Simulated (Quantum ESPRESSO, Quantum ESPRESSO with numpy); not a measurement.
# BAs: band edges, effective masses and transport, part 5 of 5

Aim: where do the bands of BAs have their extrema, how heavy are electrons and holes, and what Seebeck coefficient follows?

Quantum ESPRESSO 7.5; DFT LDA, scalar-relativistic, plane waves, GBRV ultrasoft pseudopotentials.

So far. Step 4 (Ground state): At this level the gap is 1.08 eV on the k-mesh of the self-consistent run, which can miss the band edges. Step 6 (Bands along a path): On this path the gap is indirect, 1.04 eV, with the valence top at Γ and the conduction bottom at M. The least direct gap is 2.27 eV. The relaxed cell has a = 3.341, c = 5.531 Å (conventional setting).

## Step 7: Curvature at the band edges

The curvature is taken from levels at small steps around each extremum, in 13 directions and at two step lengths.

Input file bands.in:

```
&CONTROL
  verbosity = 'high'
  calculation = 'bands'
  prefix      = 'x'
  outdir      = './tmp'
  pseudo_dir  = './pseudo'
/
&SYSTEM
  nbnd = 18
  ibrav       = 0
  nat         = 4
  ntyp        = 2
  ecutwfc     = 40.0
  ecutrho     = 240.0
  occupations = 'fixed'
/
&ELECTRONS
  diago_full_acc = .true.
  diago_thr_init = 1.0d-9
  conv_thr         = 1.0d-12
  mixing_beta      = 0.7
  electron_maxstep = 100
/
ATOMIC_SPECIES
 B      10.8100  B.upf
 As     74.9216  As.upf
CELL_PARAMETERS angstrom
     3.340624229    0.000000000    0.000000000
    -1.670312115    2.893065447    0.000000000
     0.000000000    0.000000000    5.531452361
ATOMIC_POSITIONS crystal
 B      0.333333333   0.666666667   0.374548370
 B      0.666666667   0.333333333   0.874548370
 As     0.333333333   0.666666667   0.000450630
 As     0.666666667   0.333333333   0.500450630
K_POINTS crystal
 159
   0.000000000 -0.500000000  0.000000000 1
   0.021267074 -0.510633537  0.000000000 1
   0.000000000 -0.481582173  0.000000000 1
   0.000000000 -0.500000000  0.035214319 1
   0.015038092 -0.494495676  0.000000000 1
   0.015038092 -0.520542416  0.000000000 1
   0.015038092 -0.507519046  0.024900284 1
   0.015038092 -0.507519046 -0.024900284 1
      [... 151 more points cut here ...]
```

On the command line:

```console
OMP_NUM_THREADS=1 mpirun -n 4 pw.x -nk 4 -in bands.in > bands.out
```

The program printed:

```text
[banner, memory and clock lines left out]
Program PWSCF v.7.5

     Atomic positions and unit cell read from directory:
     ./tmp/x.save/

     Message from routine setup:
     using ibrav=0 with symmetry is DISCOURAGED, use correct ibrav instead

     G-vector sticks info

     bravais-lattice index     =            0
     lattice parameter (alat)  =       6.3129  a.u.
     unit-cell volume          =     360.7627 (a.u.)^3
     number of atoms/cell      =            4
     number of atomic types    =            2
     number of electrons       =        16.00
     number of Kohn-Sham states=           18
     kinetic-energy cutoff     =      40.0000  Ry
     charge density cutoff     =     240.0000  Ry
     Exchange-correlation= SLA  PZ   NOGX NOGC
                           (   1   1   0   0   0   0   0)

     celldm(1)=   6.312865  celldm(2)=   0.000000  celldm(3)=   0.000000
     celldm(4)=   0.000000  celldm(5)=   0.000000  celldm(6)=   0.000000

     crystal axes: (cart. coord. in units of alat)
               a(1) = (   1.000000   0.000000   0.000000 )
               a(2) = (  -0.500000   0.866025   0.000000 )
               a(3) = (   0.000000   0.000000   1.655814 )

     reciprocal axes: (cart. coord. in units 2 pi/alat)
               b(1) = (  1.000000  0.577350 -0.000000 )
               b(2) = (  0.000000  1.154701  0.000000 )
               b(3) = (  0.000000 -0.000000  0.603933 )

     PseudoPot. # 1 for B  read from file:
     ./pseudo/B.upf
     Pseudo is Ultrasoft + core correction, Zval =  3.0
     Using radial grid of  781 points,  4 beta functions with:
                l(1) =   0
                l(2) =   0
                l(3) =   1
                l(4) =   1
     Q(r) pseudized with  8 coefficients,  rinner =    1.100   1.100   1.100

     PseudoPot. # 2 for As read from file:
     ./pseudo/As.upf
     Pseudo is Ultrasoft + core correction, Zval =  5.0
     Using radial grid of  875 points,  6 beta functions with:
                l(1) =   0
                l(2) =   0
                l(3) =   1
                l(4) =   1
                l(5) =   2
                l(6) =   2
     Q(r) pseudized with  8 coefficients,  rinner =    1.300   1.300   1.300
                                                       1.300   1.300

     atomic species   valence    mass     pseudopotential
     B                 3.00    10.81000     B ( 1.00)
     As                5.00    74.92160     As( 1.00)

     12 Sym. Ops. (no inversion) found ( 6 have fractional translation)

   Cartesian axes

     site n.     atom                  positions (alat units)
         1        B      tau(   1) = (  -0.0000000   0.5773503   0.6201824  )
         2        B      tau(   2) = (   0.5000000   0.2886751   1.4480894  )
         3        As     tau(   3) = (  -0.0000000   0.5773503   0.0007462  )
         4        As     tau(   4) = (   0.5000000   0.2886751   0.8286532  )

   Crystallographic axes

     site n.     atom                  positions (cryst. coord.)
         1        B      tau(   1) = (  0.3333333  0.6666667  0.3745484  )
         2        B      tau(   2) = (  0.6666667  0.3333333  0.8745484  )
         3        As     tau(   3) = (  0.3333333  0.6666667  0.0004506  )
         4        As     tau(   4) = (  0.6666667  0.3333333  0.5004506  )

     number of k points=   159
                       cart. coord. in units 2pi/alat
        k(    1) = (   0.0000000  -0.5773503   0.0000000), wk =   0.0125786
        k(    2) = (   0.0212671  -0.5773503   0.0000000), wk =   0.0125786
        k(    3) = (   0.0000000  -0.5560832   0.0000000), wk =   0.0125786
        k(    4) = (   0.0000000  -0.5773503   0.0212671), wk =   0.0125786
        k(    5) = (   0.0150381  -0.5623122   0.0000000), wk =   0.0125786
        k(    6) = (   0.0150381  -0.5923884   0.0000000), wk =   0.0125786
        [...]

                       cryst. coord.
        k(    1) = (   0.0000000  -0.5000000   0.0000000), wk =   0.0125786
        k(    2) = (   0.0212671  -0.5106335   0.0000000), wk =   0.0125786
        k(    3) = (   0.0000000  -0.4815822   0.0000000), wk =   0.0125786
        k(    4) = (   0.0000000  -0.5000000   0.0352143), wk =   0.0125786
        k(    5) = (   0.0150381  -0.4944957   0.0000000), wk =   0.0125786
        k(    6) = (   0.0150381  -0.5205424   0.0000000), wk =   0.0125786
        [...]

     Dense  grid:    22647 G-vectors     FFT dimensions: (  32,  32,  54)

     Smooth grid:    12325 G-vectors     FFT dimensions: (  25,  25,  48)

     Dynamical RAM for                 wfc:       0.42 MB

     Dynamical RAM for     wfc (w. buffer):       0.42 MB

     Dynamical RAM for           str. fact:       0.69 MB

     Dynamical RAM for           local pot:       0.00 MB

     Dynamical RAM for          nlocal pot:       1.22 MB

     Dynamical RAM for                qrad:       2.49 MB

     Dynamical RAM for          rho,v,vnew:       2.30 MB

     Dynamical RAM for           G-vectors:       1.39 MB

     Dynamical RAM for          h,s,v(r/c):       0.06 MB

     Dynamical RAM for          <psi|beta>:       0.01 MB

     Dynamical RAM for                 psi:       0.85 MB

     Dynamical RAM for                hpsi:       0.85 MB

     Dynamical RAM for                spsi:       0.85 MB

     Dynamical RAM for      wfcinit/wfcrot:       0.85 MB

     Dynamical RAM for           addusdens:      16.50 MB

     The potential is recalculated from file :
     ./tmp/x.save/charge-density

     Starting wfcs are   16 randomized atomic wfcs +    2 random wfcs

     Band Structure Calculation
     Davidson diagonalization with overlap

     Computing kpt #:     1  of    40 on this pool

     Computing kpt #:     2  of    40 on this pool

     Computing kpt #:     3  of    40 on this pool

     Computing kpt #:     4  of    40 on this pool

     Computing kpt #:     5  of    40 on this pool

     Computing kpt #:     6  of    40 on this pool

     Computing kpt #:     7  of    40 on this pool

     Computing kpt #:     8  of    40 on this pool

     Computing kpt #:     9  of    40 on this pool

     Computing kpt #:    10  of    40 on this pool

     Computing kpt #:    11  of    40 on this pool

     Computing kpt #:    12  of    40 on this pool

     Computing kpt #:    13  of    40 on this pool

     Computing kpt #:    14  of    40 on this pool

     Computing kpt #:    15  of    40 on this pool

     Computing kpt #:    16  of    40 on this pool

[...]
Computing kpt #:    33  of    40 on this pool

     Computing kpt #:    34  of    40 on this pool

     Computing kpt #:    35  of    40 on this pool

     Computing kpt #:    36  of    40 on this pool

     Computing kpt #:    37  of    40 on this pool

     Computing kpt #:    38  of    40 on this pool

     Computing kpt #:    39  of    40 on this pool

     Computing kpt #:    40  of    40 on this pool

     ethr =  1.00E-09,  avg # of iterations = 54.8

     End of band structure calculation

          k = 0.0000-0.5774 0.0000 (  1566 PWs)   bands (ev):

    -4.1555  -2.8484   0.2240   1.5532   2.5718   4.5430   4.7604   6.7804
     9.9178  12.5794  13.0405  13.4596  14.7849  16.2897  18.4309  19.7148
    20.1390  21.3781

          k = 0.0213-0.5774 0.0000 (  1566 PWs)   bands (ev):

    -4.1509  -2.8469   0.2289   1.5557   2.5747   4.5088   4.7591   6.7471
     9.9673  12.5723  12.9570  13.5777  14.8063  16.2880  18.4283  19.7082
    20.1278  21.3457

          k = 0.0000-0.5561 0.0000 (  1553 PWs)   bands (ev):

    -4.1850  -2.8327   0.2151   1.5914   2.5546   4.5480   4.7854   6.7852
     9.9222  12.5838  13.0440  13.4603  14.7574  16.3221  18.4184  19.7074
    20.1193  21.3699

          k = 0.0000-0.5774 0.0213 (  1562 PWs)   bands (ev):

    -4.1516  -2.8506   0.2090   1.5341   2.6018   4.5478   4.7835   6.7694
     9.9228  12.4932  13.0716  13.4800  14.8142  16.1830  18.5222  19.7602
    20.1131  21.3891

     [... levels at further points cut ...]
          k = 0.0092-0.0092-0.0092 (  1525 PWs)   bands (ev):

    -6.9524  -4.1115  -0.2738   6.7342   6.7461   8.4651   8.8585   8.8682
    11.1631  11.5978  11.6064  11.9840  14.1978  14.6404  14.6479  17.6163
    18.7904  18.8157

     XML data file, pseudopotentials, collected wavefunctions
```

It took 14 s on 4 MPI ranks of Intel Xeon Platinum 8488C (Sapphire Rapids), shared host; peak memory 0.08 GiB; 55 s of CPU time.

Numbers from this step:

```yaml
gap: 1.043 eV
least_direct_gap_at_the_extrema: 2.275 eV
```

Principal masses from central differences at 0.008 and 0.03 1/Å; none where several bands meet, where no mass tensor could be fitted or where the gap at the point is too small for a parabola; 0.04 and 0.08 1/Å away from Γ, extrapolated to zero step, since the plane-wave count jumps with k. Band extrema:

```csv
band,point,k1,k2,k3,valleys in the zone,degeneracy,E - E_VBM (eV),direct gap there (eV),m1 (m_e),m2 (m_e),m3 (m_e),DOS mass of one valley (m_e),conductivity mass (m_e),non-parabolicity (1/eV)
conduction,M,0,-0.5,0,3,1,1.043,3.137,0.122,1.21,1.38,0.589,0.309,-
conduction,K,0.3333,0.3333,0,2,1,1.173,5.855,0.243,0.419,0.419,0.35,0.338,-
valence,Γ,0,0,0,1,2,0,2.275,-,-,-,-,-,-
```

Cartesian directions of the cell. Directional masses, by row:

```csv
band,point,branch from the edge,offset from the edge (eV),m along 100 (m_e),m along 010 (m_e),m along 001 (m_e),m along 110 (m_e),m along 101 (m_e),m along 011 (m_e),m along 111 (m_e)
conduction,M,1,0,0.122,1.38,1.21,0.225,0.222,1.29,0.309
conduction,K,1,0,0.419,0.419,0.243,0.419,0.308,0.308,0.338
valence,Γ,1,0,0.53,0.53,0.524,0.53,0.527,0.527,0.528
valence,Γ,2,0,0.162,0.162,0.524,0.162,0.248,0.248,0.211
```

Band alignment, in eV, zero at the valence-band maximum:

```csv
,energy (eV)
conduction M,1.04
conduction K,1.17
valence Γ,0.00
valence Γ,0.00
```

The refined gap is 1.043 eV, 39 meV under the value on the ground-state mesh, which misses an extremum.

## Step 8: Transport from the interpolated bands

The bands are interpolated by star functions and summed on a fine mesh. With rigid bands and one relaxation time τ, the Seebeck coefficient is free of τ and the conductivities scale with it.

This step: DFT LDA, scalar-relativistic, plane waves, GBRV ultrasoft pseudopotentials (Quantum ESPRESSO with numpy post-processing).

Numbers from this step:

* hole density-of-states mass at 300 K: 0.661 m_e, all valleys
* electron density-of-states mass at 300 K: 1.13 m_e, all valleys; rough where light
* gap used: 1.043 eV

Rigid bands, constant relaxation time; rows that the mesh does not resolve are left out; y agrees with x. Transport, by row, the first 40 of 48 rows:

```csv
T (K),"doping (cm^-3, + holes)",mu - E_VBM (eV),S x (uV/K),S z (uV/K),sigma/tau x (1/(Ω m s)),sigma/tau z (1/(Ω m s)),kappa_e/tau x (W/(m K s)),kappa_e/tau z (W/(m K s)),S² sigma/tau x (W/(m K² s)),S² sigma/tau z (W/(m K² s)),"R_H, B along z (cm³/C)",Lorenz number (1e-8 V²/K²),conductivity mass (m_e),minority/majority carriers,mean S with tau ~ 1/DOS (uV/K)
300,-1.00e21,1.284,-59.8,-62,1.04e20,2.41e19,7.80e14,1.82e14,3.70e11,9.28e10,-0.00169,2.51,0.366,3.60e-24,-12.1
300,-3.00e20,1.166,-86.2,-106.1,3.46e19,6.56e18,2.42e14,4.86e13,2.58e11,7.38e10,-0.00568,2.34,0.334,1.20e-21,-44.2
300,-1.00e20,1.098,-144.6,-157.2,1.24e19,2.10e18,7.77e13,1.51e13,2.61e11,5.19e10,-0.0168,2.1,0.313,4.80e-20,-98.7
300,-3.00e19,1.051,-232.2,-238.2,3.87e18,6.44e17,2.26e13,4.37e12,2.08e11,3.65e10,-0.0559,1.97,0.303,1.00e-18,-179.3
300,-1.00e19,1.017,-321.4,-324.5,1.30e18,2.18e17,7.44e12,1.45e12,1.35e11,2.30e10,-0.167,1.93,0.299,1.10e-17,-265
300,-3.00e18,0.9844,-423.1,-425,3.93e17,6.61e16,2.23e12,4.34e11,7.03e10,1.19e10,-0.557,1.91,0.298,1.30e-16,-365.3
300,-1.00e18,0.9555,-517.2,-518.7,1.31e17,2.21e16,7.41e11,1.45e11,3.51e10,5.94e9,-1.67,1.91,0.297,1.20e-15,-458.9
300,-1.00e17,0.8957,-715.3,-716.7,1.31e16,2.21e15,7.41e10,1.45e10,6.71e9,1.14e9,-16.7,1.9,0.297,1.20e-13,-656.8
300,1.00e17,0.1267,634.3,629.3,8.14e15,5.26e15,4.46e10,2.82e10,3.27e9,2.08e9,84.7,1.82,0.393,1.20e-13,589.8
300,1.00e18,0.0665,436.4,431.4,8.14e16,5.26e16,4.47e11,2.83e11,1.55e10,9.78e9,8.47,1.82,0.392,1.20e-15,392.1
300,3.00e18,0.0367,342.7,337.7,2.44e17,1.58e17,1.35e12,8.55e11,2.87e10,1.80e10,2.83,1.84,0.392,1.20e-16,298.9
300,1.00e19,7.00e-4,242.4,237.7,8.16e17,5.23e17,4.63e12,2.92e12,4.80e10,2.95e10,0.851,1.88,0.392,9.20e-18,200.3
300,3.00e19,-0.0414,157.7,153.6,2.45e18,1.54e18,1.46e13,9.21e12,6.09e10,3.64e10,0.287,1.99,0.394,6.00e-19,119.2
300,1.00e20,-0.1153,84.6,83.5,7.95e18,4.86e18,5.24e13,3.25e13,5.70e10,3.38e10,0.0879,2.2,0.407,1.00e-20,55.3
300,3.00e20,-0.2415,42.7,45.2,2.24e19,1.38e19,1.56e14,9.86e13,4.10e10,2.83e10,0.0286,2.33,0.432,2.60e-23,25.4
300,1.00e21,-0.4974,22.6,34.2,6.14e19,5.02e19,4.50e14,3.62e14,3.13e10,5.87e10,0.00742,2.43,0.488,3.90e-28,11.8
600,-1.00e21,1.266,-110.2,-127.4,1.03e20,2.46e19,1.44e15,3.76e14,1.25e12,4.00e11,-0.00172,2.35,0.366,8.80e-13,-51
600,-3.00e20,1.14,-166.3,-190.3,3.32e19,6.93e18,4.66e14,1.06e14,9.20e11,2.51e11,-0.00571,2.36,0.346,3.40e-11,-96.8
600,-1.00e20,1.057,-240.4,-265.4,1.16e19,2.24e18,1.55e14,3.45e13,6.68e11,1.58e11,-0.0171,2.26,0.333,5.00e-10,-170.6
600,-3.00e19,0.9851,-336,-360.1,3.54e18,6.68e17,4.60e13,1.03e13,3.99e11,8.66e10,-0.0568,2.2,0.328,6.70e-9,-265.5
600,-1.00e19,0.9253,-428.2,-451.9,1.19e18,2.22e17,1.53e13,3.41e12,2.17e11,4.54e10,-0.17,2.18,0.326,6.40e-8,-357.4
600,-3.00e18,0.862,-531.1,-554.6,3.56e17,6.67e16,4.58e12,1.02e12,1.01e11,2.05e10,-0.567,2.18,0.325,7.20e-7,-460.1
600,-1.00e18,0.8049,-625.5,-648.9,1.19e17,2.22e16,1.53e12,3.42e11,4.65e10,9.36e9,-1.7,2.18,0.325,6.60e-6,-554.5
600,-1.00e17,0.6857,-822.8,-844,1.19e16,2.23e15,1.67e11,4.36e10,8.06e9,1.59e9,-17,2.42,0.325,6.60e-4,-749.5
600,1.00e17,0.3068,721,720.8,7.98e15,4.99e15,1.09e11,6.12e10,4.15e9,2.59e9,86.1,2.22,0.404,6.60e-4,674.2
600,1.00e18,0.1873,524.9,523.3,7.96e16,4.98e16,8.70e11,5.70e11,2.19e10,1.37e10,8.64,1.84,0.404,6.50e-6,476.6
600,3.00e18,0.1296,430.7,429.1,2.39e17,1.49e17,2.61e12,1.71e12,4.43e10,2.75e10,2.88,1.84,0.405,7.10e-7,382.6
600,1.00e19,0.0639,328.4,327.1,7.94e17,4.96e17,8.76e12,5.75e12,8.57e10,5.31e10,0.865,1.86,0.405,6.00e-8,280.9
600,3.00e19,-0.0024,237.8,237.4,2.37e18,1.47e18,2.67e13,1.76e13,1.34e11,8.31e10,0.289,1.9,0.408,5.50e-9,192.1
600,1.00e20,-0.0962,147.4,149.7,7.74e18,4.78e18,9.24e13,6.13e13,1.68e11,1.07e11,0.0871,2.03,0.417,2.70e-10,107.1
600,3.00e20,-0.2319,82.4,90.9,2.19e19,1.39e19,2.86e14,1.99e14,1.49e11,1.15e11,0.0282,2.23,0.44,6.50e-12,50.2
600,1.00e21,-0.4906,44.5,62.6,6.12e19,5.03e19,8.86e14,7.25e14,1.21e11,1.97e11,0.00748,2.41,0.489,1.30e-14,19.2
900,-1.00e21,1.241,-149.6,-175.8,1.02e20,2.59e19,1.96e15,5.56e14,2.28e12,8.00e11,-0.00174,2.16,0.368,8.00e-9,-88.8
900,-3.00e20,1.097,-225.8,-255.7,3.20e19,7.33e18,6.34e14,1.66e14,1.63e12,4.79e11,-0.00576,2.23,0.355,1.70e-7,-148.4
900,-1.00e20,0.9938,-308.8,-340.3,1.09e19,2.39e18,2.16e14,5.53e13,1.04e12,2.77e11,-0.0173,2.23,0.348,1.90e-6,-228.4
900,-3.00e19,0.8936,-408,-439.7,3.32e18,7.12e17,6.52e13,1.67e13,5.52e11,1.38e11,-0.0575,2.23,0.345,2.30e-5,-326.5
900,-1.00e19,0.8065,-501,-532.4,1.11e18,2.37e17,2.21e13,5.78e12,2.78e11,6.72e10,-0.172,2.26,0.345,2.20e-4,-418.7
900,-3.00e18,0.7125,-601.7,-628.2,3.34e17,7.15e16,7.83e12,2.52e12,1.21e11,2.82e10,-0.568,2.73,0.344,0.0024,-512.6
900,-1.00e18,0.6286,-674.3,-661.6,1.15e17,2.52e16,6.00e12,3.00e12,5.23e10,1.10e10,-1.56,6.53,0.338,0.021,-533
900,-1.00e17,0.5043,-413.6,-23.3,3.10e16,1.00e16,1.45e13,6.30e12,5.30e9,5410000,1.05,54.5,-,0.51,120.5
```

Mean of the diagonal. The Seebeck coefficient by p-type doping:

```csv
p-type doping (cm^-3),300 K (μV/K),600 K (μV/K),900 K (μV/K)
1.0e17,633,721,149
1.0e18,435,524,542
3.0e18,341,430,481
1.0e19,241,328,383
3.0e19,156,238,291
1.0e20,84.2,148,196
3.0e20,43.6,85.2,124
1.0e21,26.5,50.5,73.8
```

Table of density of states by energy, zero at the valence-band maximum; read off at these points:

energy (eV), density of states (states/eV/cell) and a bar:
```
     -1.5       0.68 ##########
     -1.4       0.61 #########
     -1.3       0.54 ########
     -1.2       0.50 #######
     -1.1       0.45 #######
     -1.0       0.38 ######
     -0.9       0.33 #####
     -0.8       0.31 #####
     -0.7       0.29 ####
     -0.6       0.23 ###
     -0.5       0.21 ###
     -0.4       0.14 ##
     -0.3       0.11 ##
     -0.2       0.09 #
     -0.1       0.06 #
      0.0       0.01 
      0.1       0.00 
      0.2       0.00 
      0.3       0.00 
      0.4       0.00 
      0.5       0.00 
      0.6       0.00 
      0.7       0.00 
      0.8       0.00 
      0.9       0.00 
      1.0       0.00 
      1.1       0.11 ##
      1.2       0.25 ####
      1.3       0.50 #######
      1.4       0.72 ###########
      1.5       0.82 ############
      1.6       0.79 ############
      1.7       0.99 ###############
      1.8       1.11 #################
      1.9       1.06 ################
      2.0       1.17 #################
      2.1       1.42 #####################
      2.2       1.44 ######################
      2.3       1.59 ########################
      2.4       1.76 ##########################
      2.5       2.01 ##############################
```

The hot, lightly doped rows show conduction by both carriers. Its onset is set by the gap, which a semilocal level does not get right.

Settings: bands on 24×24×10 points, 2291 star functions (5 a point), sums on 132×132×70; no shift of the gap.

The thermal density-of-states mass of electrons, 1.1 mₑ, agrees with 1.2 mₑ from the curvature and the valley count.

## Step 9: Results

| Item | Value |
| --- | --- |
| gap | 1.043 eV, indirect |
| valence-band maximum | Γ |
| conduction-band minimum | M |
| electron masses (mₑ) | 0.122, 1.21, 1.38 |
| electron valleys | 3 |
| hole masses along [100], from the top branch down (mₑ) | 0.53, 0.162 |
| hole masses along [001], from the top branch down (mₑ) | 0.524, 0.524 |
| Seebeck coefficient at 300 K, n-type 1e19 cm⁻³ (x, y, z) | -321, -321, -324 µV/K |
| Seebeck coefficient at 300 K, p-type 1e19 cm⁻³ (x, y, z) | 242, 242, 238 µV/K |

BAs has an indirect gap of 1.04 eV at this level, from Γ to M, with conductivity masses of 0.31 mₑ (from the curvature) for electrons and 0.39 mₑ (thermal average) for holes. The conduction valley is strongly anisotropic: its heaviest mass is 11 times its lightest. A second conduction valley lies only 0.130 eV higher and fills at high doping or temperature. The valence top is 2-fold degenerate, so holes have several branches whose masses depend on direction. At 1e20 cm⁻³ and 300 K the power factor over τ is larger for electrons, by a factor of 3.9; equal relaxation times are assumed, which favours heavy bands. At low doping and high temperature, carriers excited across this gap cut the Seebeck coefficient and raise the Lorenz number. Between 1e17 and 1e18 cm⁻³ the Seebeck coefficient of holes falls by 198 µV/K, the (k/e) ln 10 = 198 µV/K a decade of a non-degenerate gas. The Lorenz number goes from 1.82 there (1.86 for one parabolic band at constant τ) to 2.43 at 1e21 cm⁻³, near the degenerate limit of 2.44, in 1e-8 V²/K². The order of the valleys is fragile: by their volume potentials in LDA the K valley drops below the M valley at a volume change of about -4.4 %. Semilocal functionals usually give gaps that are too small, and light masses that are too light along with them. Spin–orbit coupling is left out, which can shift and split bands of the heavier elements.

[Launcher and loader lines and one remark on files are left out of these logs.]

[Logs are printed without paths, hosts, clocks, repeated set-up lines and the standing remarks that a program may print on its own settings, such as how far it seeks lower states.]

[Hosts, paths, dates, database ids (printed as entryN), source tags and the programs' standing remarks are cut or masked in the printed files.]
